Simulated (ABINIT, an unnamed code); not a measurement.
# How the form of the self-energy moves the gap of SiC (P6_3mc), part 2 of 2

Wanted: the gap of SiC (P6_3mc) under several approximations, with cost.

ABINIT 10.8.3; PBE and many-body steps on it, plane waves. Known limits of the many-body steps: not at the basis limit; coarse k mesh.

So far. Step 5 (G0W0, von der Linden-Horsch plasmon pole): Against G0W0 in ABINIT (3×3×2 mesh, 142 bands, screening to 141.5 eV, Godby-Needs plasmon pole), the gap moves by −0.046 eV. Step 6 (G0W0, Hybertsen-Louie plasmon pole): Against G0W0 in ABINIT (3×3×2 mesh, 142 bands, screening to 141.5 eV, Godby-Needs plasmon pole), the gap moves by +0.037 eV.

## Step 7: One-shot Hartree-Fock

This step: one-shot Hartree-Fock on PBE, plane waves, norm-conserving pseudopotentials.

run.abi

```
acell 3*1.0 Angstrom
rprim 
  3.075694149693 -0.000000000023 0.000000000000
  -1.537847074826 2.663629267917 0.000000000000
  0.000000000000 0.000000000000 10.070646480000
ntypat 2
znucl 14 6
natom 8
typat 1 1 1 1 2 2 2 2
xred 
  0.666666666667 0.333333333333 0.937841980000
  0.333333333333 0.666666666667 0.437841980000
  0.000000000000 0.000000000000 0.687894380000
  0.000000000000 0.000000000000 0.187894380000
  0.666666666667 0.333333333333 0.749802590000
  0.333333333333 0.666666666667 0.249802590000
  0.000000000000 0.000000000000 0.500460050000
  0.000000000000 0.000000000000 0.000460050000
pp_dirpath "pseudos"
pseudos "Si.upf, C.upf"
ecut 37
ngkpt 3 3 2
nshiftk 1
shiftk 0 0 0
kptopt 1
chksymbreak 0
istwfk *1
occopt 1
irdwfk 1
optdriver 4
nband 20
gwcalctyp 5
ecutsigx 37
symsigma 1
nkptgw 2
kptgw 
  0.0000000000 0.0000000000 0.0000000000
  0.3333333333 0.0000000000 0.0000000000
bdgw 
  15 18
  15 18
ixc_sigma 40
fftgw 31
indata_prefix "in"
outdata_prefix "out"
tmpdata_prefix "tmp"
```

Command:

```sh
OMP_NUM_THREADS=1 mpirun -n 4 abinit run.abi > log
```

Numbers of over 12 decimals in the logs are rounded to 6 here.

What it wrote:

```text
.Version 10.8.3 of ABINIT. v10.8.2 released Aug 2026.

 Symmetries : space group P6_3 m c (#186); Bravais hP (primitive hexag.)
[... echo of the input left out ...]
== DATASET  1 ==================================================================
-   mpi_nproc: 4, omp_nthreads: 1 (-1 if OMP is not activated)

--- !DatasetInfo
iteration_state: {dtset: 1, }
dimensions: {natom: 8, nkpt: 6, mband: 20, nsppol: 1, nspinor: 1, nspden: 1, mpw: 6030, }
cutoff_energies: {ecut:  37.0, pawecutdg:  -1.0, }
[...]
Band     E0 <VxcDFT>   SigX SigC(E0)      Z dSigC/dE  Sig(E)    E-E0       E
[...]
17   9.949 -10.768  -5.967   0.000   1.000   0.000  -5.967   4.801  14.750
       18  10.185 -10.837  -6.112   0.000   1.000   0.000  -6.112   4.725  14.909

== END DATASET(S) ==============================================================
================================================================================

 -outvars: echo values of variables after computation  --------
           etotal      0.0000000000E+00
            nband          20
             nkpt           6
          spgroup         186
 [... the other variables as echoed above ...]

 Calculation completed.
```

This step gave:

```yaml
quasiparticle_gap_on_the_points_computed: 9.870 eV
starting_gap_on_the_mesh: 3.011 eV
k_of_the_valence_top: 0, 0, 0
k_of_the_conduction_bottom: 0.3333, 0, 0
least_direct_quasiparticle_gap_on_the_computed_points: 10.96 eV
```

Against G0W0 in ABINIT (3×3×2 mesh, 142 bands, screening to 141.5 eV, Godby-Needs plasmon pole), the gap moves by +6.242 eV.

## Step 8: Screening, 3×3×2 mesh, 142 bands, screening to 141.5 eV

This step: RPA screening on PBE, plane waves, norm-conserving pseudopotentials.

Edit run.abi of step 7 so:

```diff
@@ -29,16 +29,14 @@
 irdwfk 1
-optdriver 4
-nband 20
-gwcalctyp 5
-ecutsigx 37
-symsigma 1
-nkptgw 2
-kptgw 
-  0.0000000000 0.0000000000 0.0000000000
-  0.3333333333 0.0000000000 0.0000000000
-bdgw 
-  15 18
-  15 18
-ixc_sigma 40
-fftgw 31
+optdriver 3
+nband 142
+ecuteps 5.2
+inclvkb 2
+awtr 1
+symchi 1
+gwcalctyp 2
+nfreqre 16
+freqremax 40 eV
+nfreqim 8
+spmeth 1
+nomegasf 120
 indata_prefix "in"
```

What it wrote:

```text
.Version 10.8.3 of ABINIT. v10.8.2 released Aug 2026.

 Symmetries : space group P6_3 m c (#186); Bravais hP (primitive hexag.)
[... echo of the input left out ...]
== DATASET  1 ==================================================================
-   mpi_nproc: 4, omp_nthreads: 1 (-1 if OMP is not activated)

--- !DatasetInfo
iteration_state: {dtset: 1, }
dimensions: {natom: 8, nkpt: 6, mband: 142, nsppol: 1, nspinor: 1, nspden: 1, mpw: 6030, }
cutoff_energies: {ecut:  37.0, pawecutdg:  -1.0, }
electrons: {nelect:   3.20000000E+01, charge:   0.00000000E+00, occopt:   1.00000000E+00, tsmear:   1.00000000E-02, }

 SCREENING: Calculation of the susceptibility and dielectric matrices

 Based on a program developped by R.W. Godby, V. Olevano, G. Onida, and L. Reining.
 Incorporated in ABINIT by V. Olevano, G.-M. Rignanese, and M. Torrent.
.Using double precision arithmetic ; gwpc =  8

[... cell and pseudopotentials left out ...]
--------------------------------------------------------------------------------

 ==== K-mesh for the wavefunctions ====
 Number of points in the irreducible wedge :     6
[... list of points left out ...]
 Together with 12 symmetry operations and time-reversal symmetry
 yields    18 points in the full Brillouin Zone.

 ==== Q-mesh for the screening function ====
 Number of points in the irreducible wedge :     6
[... list of points left out ...]
 Together with 12 symmetry operations and time-reversal symmetry
 yields    18 points in the full Brillouin Zone.

 setmesh: FFT mesh size selected  =    20x   20x   72
          total number of points  =        28800

 vcoul_init : cutoff-mode = AUXILIARY_FUNCTION
 q-points for optical limit:   1
     1)      0.000010    0.000020    0.000030

- screening: taking advantage of time-reversal symmetry
- Maximum band index for partially occupied states nbvw = 16
- Remaining bands to be divided among processors   nbcw = 126
- Number of bands treated by each node ~31

 Number of electrons calculated from density =   32.0000; Expected =   32.0000
 average of density, n =  0.057475
 r_s =    1.6075
 omega_plasma =   23.1257 [eV]

 calculating chi0 at frequencies [eV] :
  1    0.000000E+00    0.000000E+00
  2    2.666667E+00    0.000000E+00
  3    5.333333E+00    0.000000E+00
[...]
23    0.000000E+00    5.889717E+01
 24    0.000000E+00    8.292785E+01

--------------------------------------------------------------------------------
  q-point number  1        q = ( 0.000000, 0.000000, 0.000000) [r.l.u.]
--------------------------------------------------------------------------------
[... chi0 elements left out ...]
  [... further frequencies ...]

 No. of calculated frequencies >  15, stop printing
 For q-point:  0.000010 0.000020 0.000030
  dielectric constant =   9.5175
  dielectric constant without local fields =  10.4104

  Average fulfillment of the sum rule on Im[epsilon] for q-point    1 :     82.81  [%]
[... wings left out ...]
  q-point number  2        q = ( 0.333333, 0.000000, 0.000000) [r.l.u.]
--------------------------------------------------------------------------------
[... chi0 elements left out ...]
  [... further frequencies ...]

 No. of calculated frequencies >  15, stop printing
  Average fulfillment of the sum rule on Im[epsilon] for q-point    2 :     80.90  [%]

 [... 4 further q-points ...]
```

This step gave:

```
ε∞ with local fields, on this mesh, along the program's q direction : 9.518
the same without local fields                                       : 10.41
plasma frequency                                                    : 23.13 eV
plane waves in the screening matrix                                 : 301
```

## Step 9: G0W0, contour deformation

This step: G0W0 on PBE, plane waves, norm-conserving pseudopotentials.

Edit run.abi of step 8 so:

```diff
@@ -29,14 +29,16 @@
 irdwfk 1
-optdriver 3
+optdriver 4
 nband 142
+gwcalctyp 2
+ecutsigx 37
+symsigma 1
+nkptgw 2
+kptgw 
+  0.0000000000 0.0000000000 0.0000000000
+  0.3333333333 0.0000000000 0.0000000000
+bdgw 
+  15 18
+  15 18
 ecuteps 5.2
-inclvkb 2
-awtr 1
-symchi 1
-gwcalctyp 2
-nfreqre 16
-freqremax 40 eV
-nfreqim 8
-spmeth 1
-nomegasf 120
+irdscr 1
 indata_prefix "in"
```

What it wrote:

```text
.Version 10.8.3 of ABINIT. v10.8.2 released Aug 2026.

 Symmetries : space group P6_3 m c (#186); Bravais hP (primitive hexag.)
[... echo of the input left out ...]
== DATASET  1 ==================================================================
-   mpi_nproc: 4, omp_nthreads: 1 (-1 if OMP is not activated)

--- !DatasetInfo
iteration_state: {dtset: 1, }
dimensions: {natom: 8, nkpt: 6, mband: 142, nsppol: 1, nspinor: 1, nspden: 1, mpw: 6030, }
cutoff_energies: {ecut:  37.0, pawecutdg:  -1.0, }
[...]
Band     E0 <VxcDFT>   SigX SigC(E0)      Z dSigC/dE  Sig(E)    E-E0       E
[...]
18  10.185 -10.837  -6.112  -3.747   0.823  -0.214 -10.032   0.805  10.990
       18   0.000   0.000   0.000   0.000   0.000   0.000   0.000   0.000   0.000

== END DATASET(S) ==============================================================
================================================================================

 -outvars: echo values of variables after computation  --------
           etotal      0.0000000000E+00
            nband         142
             nkpt           6
          spgroup         186
 [... the other variables as echoed above ...]

 Calculation completed.
```

Numbers from this step:

| Property | Result |
| --- | --- |
| G0W0 gap on the points computed | 3.673 eV |
| starting gap on the mesh | 3.011 eV |
| k of the valence top | 0, 0, 0 |
| k of the conduction bottom | 0.3333, 0, 0 |
| least direct G0W0 gap on the computed points | 4.635 eV |

Against G0W0 in ABINIT (3×3×2 mesh, 142 bands, screening to 141.5 eV, Godby-Needs plasmon pole), the gap moves by +0.045 eV.

## Step 10: The runs together

```csv
run,mesh,bands,screening cutoff (eV),DFT gap (eV),gap on the mesh (eV),direct (eV),ε∞ used
"G0W0, Godby-Needs plasmon pole",3×3×2,142,141.5,3.011,3.628,4.596,9.49
"G0W0, von der Linden-Horsch plasmon pole",3×3×2,142,141.5,3.011,3.582,4.573,9.49
"G0W0, Hybertsen-Louie plasmon pole",3×3×2,142,141.5,3.011,3.665,4.643,9.49
one-shot Hartree-Fock,3×3×2,-,-,3.011,9.870,10.962,-
"G0W0, contour deformation",3×3×2,142,141.5,3.011,3.673,4.635,9.52
```

## Step 11: Results

```json
{"G0W0, Godby-Needs plasmon pole": "3.628 eV", "G0W0, von der Linden-Horsch plasmon pole": "3.582 eV", "G0W0, Hybertsen-Louie plasmon pole": "3.665 eV", "one-shot Hartree-Fock": "9.870 eV", "G0W0, contour deformation": "3.673 eV", "known limits": "not at the basis limit; coarse k mesh"}
```

What this shows: G0W0, von der Linden-Horsch plasmon pole: −0.046 eV against G0W0, Godby-Needs plasmon pole. G0W0, Hybertsen-Louie plasmon pole: +0.037 eV against G0W0, Godby-Needs plasmon pole. One-shot Hartree-Fock: +6.242 eV against G0W0, Godby-Needs plasmon pole. G0W0, contour deformation: +0.045 eV against G0W0, Godby-Needs plasmon pole. Bare exchange alone opens the gap to 9.87 eV; against G0W0, correlation takes back 6.24 eV. Against experiment, by G0W0, Godby-Needs plasmon pole: the gap of 3.63 eV lies +0.37 eV from the measured 3.26 eV (kind not stated, quoted 2023); the gap of 3.63 eV lies +0.34 eV from the measured 3.285 eV (kind not stated, quoted 2018); the gap of 3.63 eV lies +0.43 eV from the measured 3.2 eV (kind not stated, quoted 2020). These are gaps on the mesh, at modest bands and cutoff. The calculation has static nuclei and no excitons; a measured gap holds zero-point and thermal motion, which mostly lowers it. Bands and cutoff are finite, so the gap is not at the basis limit. The miss can reach some tenths of an eV and take either sign; the mesh is an error of its own. In the G0W0 runs levels were corrected at 2 k points alone, so a gap called «on the mesh» is the least over those, and an edge elsewhere would be missed. A denser mesh or path gives a starting gap of 2.23 eV: the GW mesh misses a band edge, so its gaps are not the fundamental one. The 3×3×2 mesh is coarse for this cell, which bears on the long-range parts of exchange and screening.

[Paths, hosts, dates, memory and timing lines, banners, echoed tables and standing remarks are left out of the program output.]

[Logs are printed without paths, hosts, clocks, repeated set-up lines and the standing remarks that a program may print on its own settings, such as how far it seeks lower states.]

[Runs of the session that timed out or met a known fault of the program may be left out.]

[Hosts, paths, dates, database ids (printed as entryN), source tags and the programs' standing remarks are cut or masked in the printed files.]

[G0W0 gaps are taken among the corrected bands and points alone; a level outside them can change the order at an edge.]

[Where the unnamed code stands beside ABINIT at settings called matched, ABINIT's density can come from a denser mesh and the files from another edition; pairs whose starting gaps differed by over 0.03 eV were left out, so agreement reads better than it is.]
